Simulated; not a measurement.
**Phonons of KCdF3 (Pm-3m) against volume**

Wanted: mode Grüneisen parameters of KCdF3 (Pm-3m).

Program: an electronic-structure code. Level of theory: DFT PBEsol, scalar-relativistic, plane waves, PAW; PAW set soft_1. Results are calculated unless marked as measured.

## Step 1: The starting structure

The structure is cubic, space group Pm-3m (No. 221). The conventional cell has a = 4.385 Å, b = 4.385 Å, c = 4.385 Å, α = 90.00°, β = 90.00°, γ = 90.00°. K has 12 F at 3.10 Å nearest. Cd has 6 F at 2.19 Å nearest. Nearest to F lie 2 Cd at 2.19 Å and 4 K at 3.10 Å. Farther neighbours and most contacts between anions are not listed.

Structure file:

```cif
data_structure
_symmetry_space_group_name_H-M 'P 1'
_symmetry_Int_Tables_number 1
_cell_length_a 4.3854
_cell_length_b 4.3854
_cell_length_c 4.3854
_cell_angle_alpha 90.000
_cell_angle_beta 90.000
_cell_angle_gamma 90.000
_cell_volume 84.34
loop_
_atom_site_label
_atom_site_type_symbol
_atom_site_fract_x
_atom_site_fract_y
_atom_site_fract_z
_atom_site_occupancy
K1 K 0.00000 0.00000 0.00000 1
Cd2 Cd 0.50000 0.50000 0.50000 1
F3 F 0.00000 0.50000 0.50000 1
F4 F 0.50000 0.00000 0.50000 1
F5 F 0.50000 0.50000 0.00000 1
```

## Step 2: The dispersion

The cell comes from relaxations at this level that are not shown. Stability and thermal properties need the whole zone. Linear response on a 4×4×4 q mesh gives force constants as far as a supercell of that size would, and the tensors from the zone-centre run are typed in so that the long-range dipole term is interpolated apart.

Contents of input.yaml:

```yaml
crystal:
  lattice:
    - [4.3853585298, 0.0, 0.0]
    - [0.0, 4.3853585298, 0.0]
    - [0.0, 0.0, 4.3853585298]
  atoms:
    - { symbol: K, position: [0.0, 0.0, 0.0] }
    - { symbol: Cd, position: [0.5, 0.5, 0.5] }
    - { symbol: F, position: [0.0, 0.5, 0.5] }
    - { symbol: F, position: [0.5, 0.0, 0.5] }
    - { symbol: F, position: [0.5, 0.5, 0.0] }
kpoints:
  mp_grid: { grid: [8, 8, 8] }
hamiltonian:
  xc: pbesol
  pseudopotentials: { kind: paw, paw: { folder: soft_1 }, xc_functional: pbe }
scf:
  occupations: { method: fixed }
output:
  eigenvalues: true
phonons:
  method: dfpt
  qmesh: [4, 4, 4]
  temperatures: { t_max: 1000, t_step: 50 }
  qpath:
    path:
      - [[0.0, 0.0, 0.0], [0.0, 0.5, 0.0], [0.5, 0.5, 0.0], [0.0, 0.0, 0.0], [0.5, 0.5, 0.5], [0.0, 0.5, 0.0]]
      - [[0.5, 0.5, 0.5], [0.5, 0.5, 0.0]]
    npoints: 10
  non_analytic_term:
    high_frequency_dielectric_tensor: [[2.3682, 0.0, 0.0], [0.0, 2.3682, 0.0], [0.0, 0.0, 2.3682]]
    born_effective_charges:
      - { species: K, tensor: [[1.1973, 0.0, 0.0], [0.0, 1.1973, 0.0], [0.0, 0.0, 1.1973]] }
      - { species: Cd, tensor: [[2.324, 0.0, 0.0], [0.0, 2.324, 0.0], [0.0, 0.0, 2.324]] }
      - { species: F, tensor: [[-1.7887, 0.0, 0.0], [0.0, -0.8663, 0.0], [0.0, 0.0, -0.8663]] }
      - { species: F, tensor: [[-0.8663, 0.0, 0.0], [0.0, -1.7887, 0.0], [0.0, 0.0, -0.8663]] }
      - { species: F, tensor: [[-0.8663, 0.0, 0.0], [0.0, -0.8663, 0.0], [0.0, 0.0, -1.7887]] }
    source: "zone-centre run at this cell"
```

On the command line:

```bash
$ dft run input.yaml --threads 4 --pin off --max-ram 10240MiB --backend cpu --events-out ev --progress --plain --runs-dir out
```

Numbers of over 12 decimals in the logs are rounded to 6 here.

Log:

```text
Engine: dft, aarch64-unknown-linux-gnu
Pseudopotentials: kind: paw
Pseudopotential: K, paw, valence charge 9, recommended cutoff 420 eV (normal), soft_1/K.paw
Pseudopotential: Cd, paw, valence charge 20, recommended cutoff 420 eV (normal), soft_1/Cd.paw
Pseudopotential: F, paw, valence charge 7, recommended cutoff 420 eV (normal), soft_1/F.paw
Functional definition: PBEsol
  exchange = pbesol_x
  correlation = pbesol_c
Crystal: 5 atoms, lattice volume = 84.336 Å³
Basis set: ecut = 420 eV, 1647 PW (Γ), exchange–correlation on 60×60×60 points (8 copies of the dense FFT grid, shifted against one another)
Bands: 30, of which v1, the nominal top of the filled ones, is band 25 counted from 1 (24 counted from 0)
Symmetry: 48 space group operations
k-points: 35 of 512
Non-local potential: K, projectors of the file, l = 0: 3, l = 1: 2, l = 2: 2
Non-local potential: Cd, projectors of the file, l = 0: 3, l = 1: 2, l = 2: 2, l = 3: 1
Non-local potential: F, projectors of the file, l = 0: 2, l = 1: 2, l = 2: 1
PAW form: soft (Blöchl's): semilocal exchange-correlation on the pseudo side does not see the compensation charge
PAW frozen core: K, regenerated for the run's functional, and the local potential with it (the file was generated under x = pbe(κ = 0.804, μ = 0.219515), c = pbe(β = 0.066725))
PAW frozen core: Cd, regenerated for the run's functional, and the local potential with it (the file was generated under x = pbe(κ = 0.804, μ = 0.219515), c = pbe(β = 0.066725))
PAW frozen core: F, regenerated for the run's functional, and the local potential with it (the file was generated under x = pbe(κ = 0.804, μ = 0.219515), c = pbe(β = 0.066725))
PAW one-centre angular grid: K, 110 points (default); XC on 64 Gauss nodes
PAW one-centre angular grid: Cd, 590 points (default); XC on 64 Gauss nodes
PAW one-centre angular grid: F, 110 points (default); XC on 64 Gauss nodes
Initial density: superposition of atomic densities (chi_scale 0.1, normalization cell, long waves kept (reshape's long-wave potential 0.00 eV rms))
Initial wavefunctions: pseudopotential atomic-orbital guess
Functional: x = pbesol(κ = 0.804, μ = 0.123457), c = pbesol(β = 0.046)
SCF iter   1: F=—  HF=-12114.354701 eV  |F-HF|=—  |Δ(HF+E_count)|=         —  Δρ=2.08e-1  dr2=3.07e1  ethr=3.10e-3  ⟨swp⟩=4.4  Hψ=3814  notcnv=0  defer=66
preconditioner: auto → Resta (q_TF=auto, 2.501 Å⁻¹)  ε∞=3.9  [insulator: Δε(μ)=0.662 eV  Ē_g=14.906 eV  n_scr=26 (ndim 8)  ℏωp=25.6 eV  f_vac=0.069  ε∞_Penn≈3.9]
SCF iter   2: F=—  HF=-12105.863084 eV  |F-HF|=—  |Δ(HF+E_count)|=    8.49e0  Δρ=7.21e-2  dr2=2.54e0  ethr=3.10e-3  ⟨swp⟩=3.9  Hψ=2828  notcnv=0  defer=92
SCF iter   3: F=—  HF=-12105.263606 eV  |F-HF|=—  |Δ(HF+E_count)|=   5.99e-1  Δρ=2.21e-2  dr2=4.88e-1  ethr=3.10e-3  ⟨swp⟩=2.0  Hψ=2146  notcnv=0  defer=59
SCF iter   4: F=—  HF=-12105.118534 eV  |F-HF|=—  |Δ(HF+E_count)|=   1.45e-1  Δρ=5.98e-3  dr2=4.24e-2  ethr=9.76e-4  ⟨swp⟩=2.7  Hψ=1912  notcnv=0  defer=92
SCF iter   5: F=—  HF=-12105.114991 eV  |F-HF|=—  |Δ(HF+E_count)|=   3.54e-3  Δρ=2.08e-3  dr2=3.58e-3  ethr=8.47e-5  ⟨swp⟩=2.3  Hψ=1926  notcnv=0  defer=97
SCF iter   6: F=—  HF=-12105.116637 eV  |F-HF|=—  |Δ(HF+E_count)|=   1.65e-3  Δρ=5.35e-4  dr2=1.77e-4  ethr=7.16e-6  ⟨swp⟩=2.9  Hψ=1862  notcnv=0  defer=99
SCF iter   7: F=—  HF=-12105.116761 eV  |F-HF|=—  |Δ(HF+E_count)|=   1.24e-4  Δρ=6.42e-5  dr2=2.67e-6  ethr=3.53e-7  ⟨swp⟩=2.0  Hψ=1916  notcnv=0  defer=97
SCF iter   8: F=—  HF=-12105.116769 eV  |F-HF|=—  |Δ(HF+E_count)|=   8.22e-6  Δρ=1.22e-5  dr2=1.14e-7  ethr=5.35e-9  ⟨swp⟩=2.0  Hψ=1698  notcnv=0  defer=55
SCF iter   9: F=—  HF=-12105.116770 eV  |F-HF|=—  |Δ(HF+E_count)|=   5.94e-7  Δρ=2.20e-6  dr2=4.76e-9  ethr=2.29e-10  ⟨swp⟩=2.0  Hψ=1733  notcnv=0  defer=66
SCF iter  10: F=—  HF=-12105.116770 eV  |F-HF|=—  |Δ(HF+E_count)|=   2.54e-8  Δρ=5.39e-7  dr2=3.54e-10  ethr=9.53e-12  ⟨swp⟩=2.0  Hψ=1695  notcnv=0  defer=71
SCF iter  11: F=—  HF=-12105.116770 eV  |F-HF|=—  |Δ(HF+E_count)|=  6.44e-10  Δρ=3.55e-7  dr2=7.73e-11  ethr=1.00e-12  ⟨swp⟩=2.0  Hψ=1625  notcnv=0  defer=71
SCF iter  12: F=-12105.116770 eV  HF=-12105.116770 eV  |F-HF|=3.64e-12  |Δ(HF+E_count)|=  1.46e-11  Δρ=8.08e-8  dr2=4.75e-12  ethr=1.00e-12  ⟨swp⟩=10.8  Hψ=5961  notcnv=0
SCF 1 converged in 12 iterations: F = -12105.116770 eV  dr2 = 4.75e-12
  greatest PAW one-centre occupation: 1.000 electrons in one spin orbital (limit 2), on the Cd atom at site 1 (counted from 0), in its partial waves of l = 1
NSCF: frozen V_eff on 35 k-points
NSCF: frozen V_eff on 125 k-points
DFPT response loops at q = (0, 0, 0) (fractional): preconditioner auto → none (the input reference at scf.mixing.eps_inf says where Resta's filter doesn't serve); β = 0.50; Broyden in place of MSR1
NSCF: frozen V_eff on 400 k-points
DFPT response loops at q = (0, 0, 0.25) (fractional): mixed as the last ones told, above
NSCF: frozen V_eff on 250 k-points
DFPT response loops at q = (0, 0, -0.5) (fractional): mixed as the last ones told, above
NSCF: frozen V_eff on 640 k-points
DFPT response loops at q = (0, 0.25, 0.25) (fractional): mixed as the last ones told, above
NSCF: frozen V_eff on 400 k-points
DFPT response loops at q = (0, 0.25, -0.5) (fractional): mixed as the last ones told, above
NSCF: frozen V_eff on 250 k-points
DFPT response loops at q = (0, -0.5, -0.5) (fractional): mixed as the last ones told, above
NSCF: frozen V_eff on 1024 k-points
DFPT response loops at q = (0.25, 0.25, 0.25) (fractional): mixed as the last ones told, above
NSCF: frozen V_eff on 640 k-points
DFPT response loops at q = (0.25, 0.25, -0.5) (fractional): mixed as the last ones told, above
NSCF: frozen V_eff on 400 k-points
DFPT response loops at q = (0.25, -0.5, -0.5) (fractional): mixed as the last ones told, above
NSCF: frozen V_eff on 250 k-points
DFPT response loops at q = (-0.5, -0.5, -0.5) (fractional): mixed as the last ones told, above
SCF converged after 12 iterations
Free energy (F): -12105.116770 eV
Harris-Foulkes:  -12105.116770 eV  (|F-HF|=3.64e-12)
Internal energy: -12105.116770 eV  (E = F + TS)
E sigma→0 (E₀):  -12105.116770 eV
Fermi energy:    3.943391 eV
--- Per-component energies (eV) ---
  E_band       = -697.681806
  E_kinetic    = 1286.147212
  E_local      = -6505.914962  (includes V_loc(G=0)·N_el)
  E_nonlocal   = 402.929763
  E_hartree    = 2789.877393
  E_xc         = -516.046956
  E_vxc        = -652.458316  (∫ρ·V_xc dr)
  E_paw        = -5388.352051  (= ΣΔE_a)
  E_vpaw       = -808.142396  (= ΣTr[D̂ρ^β])
  E_aug_tail   = 0.002202  (compensation charges beyond the density's cutoff)
  E_ewald      = -4174.336546
  E_core_change = 0.577174  (= ΣΔE_core)
  E_smearing   = -0.000000  (= −TS)
  E_closure    = -0.000000  (closes the sum)
  Σ components = -12105.116770   (vs F -12105.116770, Δ=0.00e0)
--- Band table (eV; the first three rows and the last of 35) ---
  k-point 0: bands = [... 21 lower, 2.1032, 2.1631, 2.1631, 2.1631, 6.9032, 12.1362, 12.1362, 12.5074, ... 1 higher]
  k-point 1: bands = [... 21 lower, 2.1114, 2.1256, 2.1738, 2.1738, 7.1701, 12.1583, 12.2339, 12.5995, ... 1 higher]
  k-point 2: bands = [... 21 lower, 2.1096, 2.1096, 2.2236, 2.2236, 7.8869, 11.8975, 12.4788, 13.1197, ... 1 higher]
  k-point 34: bands = [... 21 lower, 2.5232, 2.5232, 3.9434, 3.9434, 11.5804, 11.5804, 11.5804, 12.7265, ... 1 higher]
--- Phonons (Γ-DFPT): 4 representative perturbations + reference (Σ response iterations 13) ---
  ASR residual: 2.261e-4 → 0.000e0 eV/Å²; symmetrization residual: 8.838e-6 eV/Å²
  ASR residual per site (eV/Å²): 3.64e-5 1.31e-5 2.26e-4 2.26e-4 2.26e-4
  Γ frequencies (cm⁻¹): -42.28 -42.28 -42.28 0.00 0.00 0.00 33.47 33.47 33.47 124.46 124.46 124.46 426.91 426.91 426.91
--- Phonons (arbitrary-q DFPT): 10 irreducible q on the 4×4×4 mesh ---
  q = [0.0000, 0.0000, 0.0000] (star 1, of the zone-centre solve; hermiticity 1.56e-6, symmetrization 1.21e-11): -42.28 -42.28 -42.28 -0.00 0.00 0.00 33.47 33.47 33.47 124.46 124.46 124.46 426.91 426.91 426.91
  q = [0.0000, 0.0000, 0.2500] (star 6, 9 solved perturbations in 1560 linear systems a pass and spin channel, the states on 200 of 512 k-point pairs; hermiticity 7.22e-7, symmetrization 1.57e-12): -37.55 -37.55 17.76 17.76 49.64 56.79 56.79 81.76 116.87 116.87 119.38 195.73 426.49 426.49 469.61
  q = [0.0000, 0.0000, -0.5000] (star 3, 9 solved perturbations in 975 linear systems a pass and spin channel, the states on 125 of 512 k-point pairs; hermiticity 1.05e-6, symmetrization 7.88e-12): -30.99 -30.99 14.69 14.69 61.44 88.97 88.97 97.93 97.93 104.79 136.70 220.14 426.08 426.08 451.20
  q = [0.0000, 0.2500, 0.2500] (star 12, 9 solved perturbations in 2460 linear systems a pass and spin channel, the states on 320 of 512 k-point pairs; hermiticity 1.07e-6, symmetrization 1.31e-13): -59.05 -38.51 -28.76 42.40 45.03 58.50 80.86 103.01 109.93 123.14 161.42 195.86 385.31 426.08 484.88
  q = [0.0000, 0.2500, -0.5000] (star 12, 15 solved perturbations on 200 of 512 k-point pairs; hermiticity 8.73e-7, symmetrization 8.70e-13): -72.36 -32.29 -8.08 10.55 45.52 83.50 93.02 93.35 113.36 155.04 163.66 213.23 364.90 425.66 480.86
  q = [0.0000, -0.5000, -0.5000] (star 3, 9 solved perturbations in 975 linear systems a pass and spin channel, the states on 125 of 512 k-point pairs; hermiticity 8.99e-7, symmetrization 7.63e-13): -96.57 -45.85 -45.85 34.26 75.39 75.39 77.22 118.77 118.77 176.73 201.36 201.36 326.59 425.24 485.15
  q = [0.2500, 0.2500, 0.2500] (star 8, 4 solved perturbations in 1376 linear systems a pass and spin channel, the states on 512 of 512 k-point pairs; hermiticity 6.26e-7, symmetrization 2.13e-12): -64.21 -52.37 -52.37 4.14 4.14 57.53 116.72 116.72 124.65 156.93 156.93 194.59 384.78 384.78 498.27
  q = [0.2500, 0.2500, -0.5000] (star 12, 9 solved perturbations in 2460 linear systems a pass and spin channel, the states on 320 of 512 k-point pairs; hermiticity 7.52e-7, symmetrization 2.81e-12): -77.52 -64.05 -51.10 -22.64 20.03 45.08 118.14 138.19 147.65 155.51 169.12 206.74 355.53 384.24 498.75
  q = [0.2500, -0.5000, -0.5000] (star 6, 9 solved perturbations in 1560 linear systems a pass and spin channel, the states on 200 of 512 k-point pairs; hermiticity 6.41e-7, symmetrization 9.06e-13): -97.10 -70.40 -70.40 3.51 3.51 21.78 137.45 150.74 150.74 174.29 195.53 195.53 326.51 372.27 503.16
  q = [-0.5000, -0.5000, -0.5000] (star 1, 4 solved perturbations in 350 linear systems a pass and spin channel, the states on 125 of 512 k-point pairs; hermiticity 8.11e-10, symmetrization 7.77e-12): -97.64 -97.64 -97.64 -20.06 -20.06 -20.06 172.38 172.38 172.38 184.52 184.52 184.52 326.42 326.42 508.67
  sum rule: each row above includes the acoustic sum rule's correction from the zone centre's row sums; it moved no ω² by more than (1.80 cm⁻¹)²
  mesh force constants: q→R imaginary residual 7.19e-19; ASR residual 2.261e-4 → 0.000e0 eV/Å²; symmetrization residual 1.243e-14 eV/Å²
  interpolated dispersion: 63 rows × 15 modes
  density of states and harmonic sums: on the 16×16×16 q-mesh, interpolated from the force constants of a 4×4×4 supercell (with the dipole–dipole term of supplied tensors)
  largest difference from the sums on the solved wave vectors: F 1.30e-1 eV, S 1.47e-4 and C_V 1.79e-5 eV/K
  zero-point energy: 0.137848 eV/cell   skipped modes (ω ≤ 0): 551, of them read as no rigid motion or as one in doubt: 548 (3.341e0 modes/cell left out, lowest -97.64 cm⁻¹)   left out of the sums: 2.23e-1 of the cell's modes: C_V's classical limit lies that fraction below 3 k_B per atom; for a crystal, a wire or a layer, F and S can be off by more, and a phonons.interpolated_qmesh denser along its periods is the remedy for the sampling
```

It took 14 min on 4 threads of Arm Neoverse V1, shared host; peak memory 2.9 GiB.

Reading the cycles: dr2 is the Hartree energy of the density residual (eV), the measure of convergence; HF is the Harris–Foulkes estimate of the energy, which meets the free energy F at convergence.

This step gave:

```yaml
gap_on_the_k_mesh: 2.960 eV
volume_per_atom: 16.87 Å³
sum_rule_residual_before_enforcement: 2.26e-4 eV/Å²
lowest_frequency_on_the_path: -97.64 cm⁻¹
point_group: m-3m
highest_frequency_on_the_path_or_at_a_solved_wavevector: 508.7 cm⁻¹
highest_optical_mode_at_the_zone_centre_no_lo_to_term: 426.9 cm⁻¹
lowest_optical_zone_centre_mode: -42.28 cm⁻¹
lowest_mode_on_the_q_mesh_acoustic_modes_at_gamma_apart: -97.64 cm⁻¹
```

Frequencies (cm⁻¹) solved at each irreducible wavevector; negative means imaginary. Frequencies by wavevector, by row:

| q in reciprocal lattice units | star | mode 1 | mode 2 | mode 3 | mode 4 | mode 13 | mode 14 | mode 15 |
| --- | --- | --- | --- | --- | --- | --- | --- | --- |
| 0 0 0 | 1 | -42.3 | -42.3 | -42.3 | 0 | 426.9 | 426.9 | 426.9 |
| 0 0 0.25 | 6 | -37.5 | -37.5 | 17.8 | 17.8 | 426.5 | 426.5 | 469.6 |
| 0 0 -0.5 | 3 | -31 | -31 | 14.7 | 14.7 | 426.1 | 426.1 | 451.2 |
| 0 0.25 0.25 | 12 | -59 | -38.5 | -28.8 | 42.4 | 385.3 | 426.1 | 484.9 |
| 0 0.25 -0.5 | 12 | -72.4 | -32.3 | -8.1 | 10.6 | 364.9 | 425.7 | 480.9 |
| 0 -0.5 -0.5 | 3 | -96.6 | -45.9 | -45.9 | 34.3 | 326.6 | 425.2 | 485.1 |
| 0.25 0.25 0.25 | 8 | -64.2 | -52.4 | -52.4 | 4.1 | 384.8 | 384.8 | 498.3 |
| 0.25 0.25 -0.5 | 12 | -77.5 | -64 | -51.1 | -22.6 | 355.5 | 384.2 | 498.8 |
| 0.25 -0.5 -0.5 | 6 | -97.1 | -70.4 | -70.4 | 3.5 | 326.5 | 372.3 | 503.2 |
| -0.5 -0.5 -0.5 | 1 | -97.6 | -97.6 | -97.6 | -20.1 | 326.4 | 326.4 | 508.7 |

Symmetry leaves 10 wavevectors to solve. The lowest mode among them, the acoustic zeros apart, lies at q = (-0.5, -0.5, -0.5) and is imaginary, 97.6i cm⁻¹, so the energy falls along it.

## Step 3: Relaxing at another volume, volume ratio 0.97

The volume is scaled by 0.97 and held; symmetry leaves nothing to relax, so this is a single point. The modes can then be followed against volume.

input.yaml, the sections that differ from step 2:

```yaml
crystal:
  lattice:
    - [4.3410589502, 0.0, 0.0]
    - [0.0, 4.3410589502, 0.0]
    - [0.0, 0.0, 4.3410589502]
  atoms:
    - { symbol: K, position: [0.0, 0.0, 0.0] }
    - { symbol: Cd, position: [0.5, 0.5, 0.5] }
    - { symbol: F, position: [0.0, 0.5, 0.5] }
    - { symbol: F, position: [0.5, 0.0, 0.5] }
    - { symbol: F, position: [0.5, 0.5, 0.0] }
output:
  forces: true
  stress: true
  eigenvalues: true
# kpoints, hamiltonian, scf: as in step 2
# phonons: removed
```

Log:

```text
[...]
Crystal: 5 atoms, lattice volume = 81.806 Å³
Basis set: ecut = 420 eV, 1575 PW (Γ), exchange–correlation on 60×60×60 points (8 copies of the dense FFT grid, shifted against one another)
Bands: 30, of which v1, the nominal top of the filled ones, is band 25 counted from 1 (24 counted from 0)
Symmetry: 48 space group operations
[...]
k-points: 35 of 512
[...]
--- Band table (eV; the first three rows and the last of 35) ---
  k-point 0: bands = [... 21 lower, 2.3595, 2.4309, 2.4309, 2.4309, 7.3720, 12.4597, 12.4597, 13.0383]
  k-point 1: bands = [... 21 lower, 2.3702, 2.4046, 2.4442, 2.4442, 7.6441, 12.5109, 12.5613, 13.1137]
  k-point 2: bands = [... 21 lower, 2.3695, 2.4125, 2.5049, 2.5049, 8.3771, 12.3307, 12.8160, 13.5818]
  k-point 34: bands = [... 21 lower, 2.8017, 2.8017, 4.4049, 4.4049, 11.9753, 11.9753, 11.9753, 13.3777]
[key lines of the parts left out:]
SCF converged after 9 iterations
Free energy (F): -12105.100952 eV
Fermi energy:    4.404934 eV
P = ⅓ Tr σ = 2.0513 GPa (20.513 kbar)
```

The job ended after 1.6 s (4 threads; peak memory 0.4 GiB; 5.5 s of CPU time).

Numbers from this step:

* pressure: 2.051 GPa
* gap on the k-mesh: 2.967 eV
* volume per atom: 16.36 Å³
* direct gap on mesh: 4.941 eV

At this level the gap is 2.97 eV on the k-mesh of the self-consistent run, which can miss the band edges.

[end of part 1 of 2]

[Logs are printed without paths, hosts, clocks, repeated set-up lines and the standing remarks that a program may print on its own settings, such as how far it seeks lower states.]

[Hosts, paths, dates, database ids (printed as entryN), source tags and the programs' standing remarks are cut or masked in the printed files.]
